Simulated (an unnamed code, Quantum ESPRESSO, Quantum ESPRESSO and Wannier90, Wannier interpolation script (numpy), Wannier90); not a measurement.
**Spin Hall response of ZrC**

Aim: the intrinsic spin Hall conductivity of ZrC and its change with filling.

Main program and level: Quantum ESPRESSO and Wannier90; PBE, plane waves, spinors with spin–orbit coupling; Wannier interpolation.

Most raw output is cut from this account.

The database entry behind the starting cell differs from later determinations by our own check (an axis about 0.7 % long against later determinations), so it need not match the best structure at ambient conditions.

## Step 1: Set-up

Symmetry: Fm-3m, No. 225, cubic system. The conventional cell has a = 4.730 Å, b = 4.730 Å, c = 4.730 Å, α = 90.00°, β = 90.00°, γ = 90.00°. Zr has 6 C at 2.37 Å nearest. C has 6 Zr at 2.37 Å nearest. Farther neighbours are not listed.

The cell is taken from the Crystallography Open Database. 

## Step 2: SCF on spinors

Without spin–orbit coupling the spin Hall conductivity of a non-magnetic crystal vanishes, so the run uses two-component states. It also sets the energy scale for the windows of the Wannier step.

Input file scf.in:

```
&control
  calculation = 'scf', prefix = 'w', outdir = './tmp', pseudo_dir = './pseudo'
/
&system
  ibrav = 0, nat = 2, ntyp = 2
  ecutwfc = 84
  occupations = 'smearing', smearing = 'fd', degauss = 0.003675
  nbnd = 37
  noncolin = .true., lspinorb = .true.
/
&electrons
  conv_thr = 1e-09, mixing_beta = 0.4, mixing_mode = 'local-TF', electron_maxstep = 100
/
CELL_PARAMETERS angstrom
 0.00000000 2.36500000 2.36500000
 2.36500000 0.00000000 2.36500000
 2.36500000 2.36500000 0.00000000
ATOMIC_SPECIES
 Zr 1.0 Zr.upf
 C 1.0 C.upf
ATOMIC_POSITIONS crystal
 Zr 0.50000000 0.50000000 0.50000000
 C 0.00000000 0.00000000 0.00000000
K_POINTS automatic
 8 8 8 0 0 0
```

Run with:

```console
$ OMP_NUM_THREADS=1 mpirun -n 2 pw.x -nk 2 -in scf.in > scf.out
```

It took 33 s on 2 MPI ranks of Arm Neoverse V2, shared host; 66 s of CPU time.

Read from the output:

- Fermi energy: 14.62 eV

The run, held to time reversal, converged; its Fermi energy lies at 14.62 eV on this program's zero.

## Step 3: Reference path

A path that lies mostly off the mesh serves as the test of the interpolation.

Input file bands.in:

```
&control
  calculation = 'bands', prefix = 'w', outdir = './tmp', pseudo_dir = './pseudo', verbosity = 'low'
/
&system
  ibrav = 0, nat = 2, ntyp = 2
  ecutwfc = 84
  occupations = 'smearing', smearing = 'fd', degauss = 0.003675
  nbnd = 37
  noncolin = .true., lspinorb = .true.
/
&electrons
  conv_thr = 1e-09, mixing_beta = 0.4, mixing_mode = 'local-TF', electron_maxstep = 100, diago_full_acc = .true.
/
CELL_PARAMETERS angstrom
 0.00000000 2.36500000 2.36500000
 2.36500000 0.00000000 2.36500000
 2.36500000 2.36500000 0.00000000
ATOMIC_SPECIES
 Zr 1.0 Zr.upf
 C 1.0 C.upf
ATOMIC_POSITIONS crystal
 Zr 0.50000000 0.50000000 0.50000000
 C 0.00000000 0.00000000 0.00000000
K_POINTS crystal_b
6
 0.00000000 0.00000000 0.00000000 10
 0.50000000 0.00000000 0.50000000 10
 0.62500000 0.25000000 0.62500000 10
 0.37500000 0.37500000 0.75000000 10
 0.00000000 0.00000000 0.00000000 10
 0.50000000 0.50000000 0.50000000 10
```

Run with:

```console
$ OMP_NUM_THREADS=1 mpirun -n 2 pw.x -nk 2 -in bands.in > bands.out
```

Run time: 44 s. Hardware: 2 MPI ranks.

## Step 4: Non-self-consistent run

This interface needs every point of a uniform mesh, without symmetry, and many empty states for the outer window.

Input file nscf.in:

```
&control
  calculation = 'nscf', prefix = 'w', outdir = './tmp', pseudo_dir = './pseudo', verbosity = 'low'
/
&system
  ibrav = 0, nat = 2, ntyp = 2
  ecutwfc = 84
  occupations = 'smearing', smearing = 'fd', degauss = 0.003675
  nbnd = 62
  noncolin = .true., lspinorb = .true.
  nosym = .true., noinv = .true.
/
&electrons
  conv_thr = 1e-09, mixing_beta = 0.4, mixing_mode = 'local-TF', electron_maxstep = 100, diago_full_acc = .true.
/
CELL_PARAMETERS angstrom
 0.00000000 2.36500000 2.36500000
 2.36500000 0.00000000 2.36500000
 2.36500000 2.36500000 0.00000000
ATOMIC_SPECIES
 Zr 1.0 Zr.upf
 C 1.0 C.upf
ATOMIC_POSITIONS crystal
 Zr 0.50000000 0.50000000 0.50000000
 C 0.00000000 0.00000000 0.00000000
K_POINTS crystal
125
 0.0000000000 0.0000000000 0.0000000000 0.00800000
 0.0000000000 0.0000000000 0.2000000000 0.00800000
 0.0000000000 0.0000000000 0.4000000000 0.00800000
 ... (the rest of the uniform mesh)
```

Run with:

```console
$ OMP_NUM_THREADS=1 mpirun -n 2 pw.x -nk 2 -in nscf.in > nscf.out
```

It took 3.5 min on 2 MPI ranks.

## Step 5: Overlaps, projections and spin matrices

Overlaps between neighbouring points give spreads and the position operator; the spin matrices serve the spin current.

Input file pw2wan.in:

```
&inputpp
  outdir = './tmp', prefix = 'w', seedname = 'w'
  write_mmn = .true., write_amn = .true., write_spn = .true., spn_formatted = .true.
/
```

Run with:

```console
$ OMP_NUM_THREADS=1 mpirun -n 2 pw2wannier90.x -in pw2wan.in > pw2wannier90.out
```

It took 54 s on 2 MPI ranks.

## Step 6: Wannier90

The subspace is chosen for smoothness across the zone with the frozen states kept; with no localisation steps the functions are the projections of the trial orbitals on that subspace.

Input file w.win:

```
num_wann = 26
num_bands = 54
exclude_bands = 1-8
dis_win_max = 52.64
dis_froz_max = 17.62
dis_num_iter = 40
dis_conv_tol = 1e-7
dis_mix_ratio = 0.8
num_iter = 0
conv_tol = 1e-6
conv_window = 4
num_print_cycles = 50
guiding_centres = true
spinors = true
spn_formatted = true
write_u_matrices = true
begin projections
f=0.500000,0.500000,0.500000:s;p;d
f=0.000000,0.000000,0.000000:s;p
end projections
begin unit_cell_cart
ang
 0.00000000 2.36500000 2.36500000
 2.36500000 0.00000000 2.36500000
 2.36500000 2.36500000 0.00000000
end unit_cell_cart
begin atoms_frac
Zr 0.50000000 0.50000000 0.50000000
C 0.00000000 0.00000000 0.00000000
end atoms_frac
mp_grid = 5 5 5
begin kpoints
 0.0000000000 0.0000000000 0.0000000000
 0.0000000000 0.0000000000 0.2000000000
 0.0000000000 0.0000000000 0.4000000000
 ... (the rest of the uniform mesh)
end kpoints
```

Run with:

```console
$ OMP_NUM_THREADS=1 mpirun -n 2 wannier90.x w > wannier90.out
```

Wannier90's subspace iteration was stopped at its cap, which is common practice; the check of the interpolation is the first test of the model.

Numbers from this step:

```yaml
gauge_invariant_spread: 22.08 Å²
diagonal_spread: 1.23e-4 Å²
off_diagonal_spread: 16.57 Å²
total_spread: 38.65 Å²
```

## Step 7: Check of the interpolation

Before any sum the model is held against the path.

Input file w.win:

```
(the same file with)
geninterp = true
```

Run with:

```console
$ OMP_NUM_THREADS=1 postw90.x w > geninterp.out
```

Wannier model against the run's bands. Electronic bands along the path, in eV, zero at the Fermi level; # counts the bands kept:

| point | #1 | #2 | #3 | #4 | #5 | #6 | #7 | #8 |
| --- | --- | --- | --- | --- | --- | --- | --- | --- |
| Γ | 0.94 | 0.94 | 1.00 | 1.00 | 1.00 | 1.00 | 1.10 | 1.10 |
| halfway | -3.16 | -3.16 | -0.51 | -0.51 | -0.37 | -0.37 | -0.29 | -0.29 |
| X | -2.04 | -2.04 | -1.70 | -1.70 | 0.04 | 0.04 | 0.16 | 0.16 |
| halfway | -2.15 | -2.15 | -2.03 | -2.03 | -0.51 | -0.51 | 0.42 | 0.42 |
| U | -2.98 | -2.98 | -2.25 | -2.25 | -1.50 | -1.50 | 1.58 | 1.58 |
| halfway | -3.25 | -3.25 | -2.31 | -2.31 | -2.06 | -2.06 | 3.31 | 3.31 |
| K | -2.98 | -2.98 | -2.25 | -2.25 | -1.50 | -1.50 | 1.58 | 1.58 |
| halfway | -3.31 | -3.31 | -2.20 | -2.20 | -1.72 | -1.72 | 2.32 | 2.32 |
| Γ | 0.94 | 0.94 | 1.00 | 1.00 | 1.00 | 1.00 | 1.10 | 1.10 |
| halfway | -2.67 | -2.67 | -1.68 | -1.68 | -1.66 | -1.66 | 2.59 | 2.59 |
| L | -5.16 | -5.16 | -2.85 | -2.85 | -2.83 | -2.83 | 4.58 | 4.58 |

The same for DFT:

| point | #1 | #2 | #3 | #4 | #5 | #6 | #7 | #8 |
| --- | --- | --- | --- | --- | --- | --- | --- | --- |
| Γ | 0.94 | 0.94 | 1.00 | 1.00 | 1.00 | 1.00 | 1.10 | 1.10 |
| X | -2.06 | -2.06 | -1.66 | -1.66 | 0.03 | 0.03 | 0.14 | 0.14 |
| U | -2.97 | -2.97 | -2.25 | -2.25 | -1.50 | -1.50 | 1.53 | 1.53 |
| K | -2.97 | -2.97 | -2.25 | -2.25 | -1.50 | -1.50 | 1.53 | 1.53 |
| Γ | 0.94 | 0.94 | 1.00 | 1.00 | 1.00 | 1.00 | 1.10 | 1.10 |
| L | -5.18 | -5.18 | -2.84 | -2.84 | -2.82 | -2.82 | 4.43 | 4.43 |

Numbers from this step:

```yaml
miss_along_the_path_near_the_fermi_energy_r_m_s: 0.0164 eV
miss_along_the_path_near_the_fermi_energy_largest: 0.0755 eV
```

## Step 8: Sums over the zone

The spin Berry curvature peaks sharply where spin–orbit coupling splits states near the Fermi energy, so the sum is repeated on finer meshes, and a temperature smooths the occupation step.

A script takes Wannier90's subspace and gauge as they are, with no iterations of its own, and reads the exact spin matrices. Pairs of states closer than 0.02 eV are damped in the spin and orbital sums (the key broadening serves the optics alone). Meshes are rounded to multiples of the Wannier mesh, and the results are averaged over the point group, which imposes its zeros and equalities. 

Input file berry.in:

```
seed = w
model = wannier90
reduce_mesh = true
fermi_energy = 14.62459
temperature = 300
threads = 2
electrons = 8
meshes = 30 30 30  60 60 60  90 90 90
outer_window = 3.22 52.64
frozen_window = 3.22 17.62
broadening = 0.05
```

Run with:

```console
$ python berry.py berry.in
```

Elapsed: 40 s, on 2 threads; peak memory 0.34 GiB; 78 s of CPU time.

Counting electrons on the dense mesh moves the Fermi energy by +67 meV from the typed one; the mesh and smearing of the self-consistent run and the miss of the model all enter. All sums of the script use the moved value.

The model follows the run's bands within 1.5 eV of the Fermi energy to 16 meV r.m.s. and 76 meV at worst, inside the 50 and 400 meV that were set as limits.

On the meshes from coarse to fine the spin Hall component z:xy at 300 K reads -365, -365 and -366 (hbar/e) S/cm. The last step changes it by under 1 %, so at the Fermi energy the sum has settled for this model.

T = 300 K, mesh [90, 90, 90]. The spin Hall conductivity, z:xy = x:yz = y:zx by shift of the Fermi energy, zero at the neutral filling:

| shift of the Fermi energy (eV) | spin Hall conductivity, z:xy = x:yz = y:zx ((hbar/e) S/cm) |
| --- | --- |
| -1.50 | 19 |
| -1.35 | 17.5 |
| -1.20 | 14 |
| -1.05 | 4.5 |
| -0.95 | -5.6 |
| -0.80 | -23.1 |
| -0.65 | -55.8 |
| -0.50 | -153 |
| -0.35 | -513 |
| -0.20 | -447 |
| -0.05 | -411 |
| 0.00 | -366 |
| 0.05 | -293 |
| 0.20 | -108 |
| 0.35 | -65.8 |
| 0.50 | -45.4 |
| 0.65 | -31 |
| 0.80 | -33 |
| 0.95 | -36.8 |
| 1.05 | -23.7 |
| 1.20 | 17.4 |
| 1.35 | -4.8 |
| 1.50 | -24.1 |

The orbital current is built from atom-centred L of all projected shells; its size, and at times its sign, hang on that choice and on the model.

T = 300 K, mesh [90, 90, 90]. The orbital Hall conductivity, z:xy = x:yz = y:zx by shift of the Fermi energy, zero at the neutral filling:

shift of the Fermi energy (eV), orbital Hall conductivity, z:xy = x:yz = y:zx ((hbar/e) S/cm) and a bar from the least value:
```
    -1.50       2763 #############################
    -1.35       2798 ##############################
    -1.20       2805 ##############################
    -1.05       2778 ##############################
    -0.95       2731 #############################
    -0.80       2622 ############################
    -0.65       2425 #########################
    -0.50       1997 ####################
    -0.35        850 ######
    -0.20        397 
    -0.05        414 
     0.00        491 #
     0.05        600 ###
     0.20        954 #######
     0.35       1136 #########
     0.50       1233 ##########
     0.65       1287 ###########
     0.80       1342 ############
     0.95       1386 ############
     1.05       1490 ##############
     1.20       1690 ################
     1.35       1739 #################
     1.50       1730 #################
```

Lorentzian half width 0.05 eV; sound only where both levels lie in the frozen window. Interband conductivity, Re xx = Re yy = Re zz against photon energy:

| photon energy (eV) | interband conductivity, Re xx = Re yy = Re zz (S/cm) |
| --- | --- |
| 0.000 | 692 |
| 0.200 | 1737 |
| 0.400 | 2218 |
| 0.600 | 3204 |
| 0.800 | 3512 |
| 1.000 | 3466 |
| 1.200 | 3505 |
| 1.400 | 3579 |
| 1.600 | 3836 |
| 1.800 | 4254 |
| 2.000 | 4464 |
| 2.200 | 4425 |
| 2.400 | 4391 |
| 2.600 | 4405 |
| 2.800 | 4475 |
| 3.000 | 4461 |
| 3.200 | 4602 |
| 3.400 | 4833 |
| 3.600 | 4995 |
| 3.800 | 5234 |
| 4.000 | 5439 |
| 4.200 | 5850 |
| 4.400 | 6354 |
| 4.600 | 6166 |
| 4.800 | 6042 |
| 5.000 | 6001 |
| 5.200 | 6045 |
| 5.400 | 6039 |
| 5.600 | 6326 |
| 5.800 | 6645 |
| 6.000 | 6971 |

## Step 9: Spin Hall conductivity by postw90

postw90 gives one component by its own formula, as a check of size and sign.

Input file w.win:

```
(the same file with)
berry = true
berry_task = shc
shc_method = qiao
berry_kmesh = 20 20 20
shc_alpha = 1
shc_beta = 2
shc_gamma = 3
kubo_adpt_smr = false
kubo_smr_fixed_en_width = 0.05
fermi_energy_min = 13.6246
fermi_energy_max = 15.6246
fermi_energy_step = 0.1
```

Run with:

```console
$ OMP_NUM_THREADS=1 mpirun -n 2 postw90.x w > shc.out
```

T = 0 K, mesh [20, 20, 20]. Spin Hall conductivity, z:xy against shift of the Fermi energy, zero at the Fermi energy typed for the model:

| shift of the Fermi energy (eV) | spin Hall conductivity, z:xy ((hbar/e) S/cm) |
| --- | --- |
| -1.000 | 4.8 |
| -0.900 | -9.3 |
| -0.800 | -21.1 |
| -0.700 | -35.6 |
| -0.600 | -48.8 |
| -0.500 | 30.2 |
| -0.400 | -25.6 |
| -0.300 | -479 |
| -0.200 | -205 |
| -0.100 | -434 |
| 0.000 | -409 |
| 0.100 | -292 |
| 0.200 | -118 |
| 0.300 | -75 |
| 0.400 | -65.7 |
| 0.500 | -34.9 |
| 0.600 | -33.4 |
| 0.700 | -30.6 |
| 0.800 | -28.4 |
| 0.900 | -23.8 |
| 1.000 | -65.5 |

The scan is centred on the Fermi energy typed for the model. At zero temperature and on this coarse mesh it is a rough check: at zero shift it gives -409, and the dense sum at 300 K gave -366 for this component, at a Fermi energy moved by +67 meV. The two also damp close pairs of states differently (0.05 and 0.02 eV), which matters where spin–orbit splittings are that small.

## Step 10: By hand

The volume an atom is 13.23 Å³, and its cube root, d = 2.36 Å, serves as a length scale. One conductance quantum over that length gives (e²/h)/d = 3.874×10⁻⁵ S / 2.36×10⁻⁸ cm = 1642 S/cm. The computed -366 (ħ/e) × S/cm is -0.22 of that. For a sample with a resistivity of 50 μΩ cm (σ = 2×10⁴ S/cm, a value assumed for the example) the spin Hall angle, θ = (2e/ħ) σ_s/σ, would be 2 × -366/20000 = -3.7 %; authors who leave out the factor 2 quote half of that.

## Step 11: Results

| Property | Result |
| --- | --- |
| spin Hall conductivity z:xy (spin:current,field) at 300 K | -366 (hbar/e) S/cm |
| orbital Hall conductivity z:xy at 300 K, atom-centred L of all projected shells | 491 (hbar/e) S/cm |
| Wannier functions | 26, miss along the path 16 meV r.m.s. near the Fermi energy |

What this shows: The spin Hall conductivity z:xy is -366 (hbar/e) S/cm. Within ±1.0 eV this spin Hall component is largest in size, about -513, with the Fermi energy shifted by -0.35 eV; away from zero shift the mesh wasn't checked. Only the intrinsic part is computed; wherever there are carriers, scattering adds side-jump and skew parts of either sign.

[Logs and program files are shortened in this print: banners, set-up blocks, solver, clock and traceback lines can be left out without a mark of their own.]

[Logs are printed without paths, hosts, clocks, repeated set-up lines and the standing remarks that a program may print on its own settings, such as how far it seeks lower states.]

[Hosts, paths, dates, database ids (printed as entryN), source tags and the programs' standing remarks are cut or masked in the printed files.]

[Where a cell is said to come from a database of computed structures, the database is the Materials Project.]

[Lattice constants of own cells that a recipe calls measured were typed without a cited source.]

[This study's Quantum ESPRESSO runs used version 7.5.]
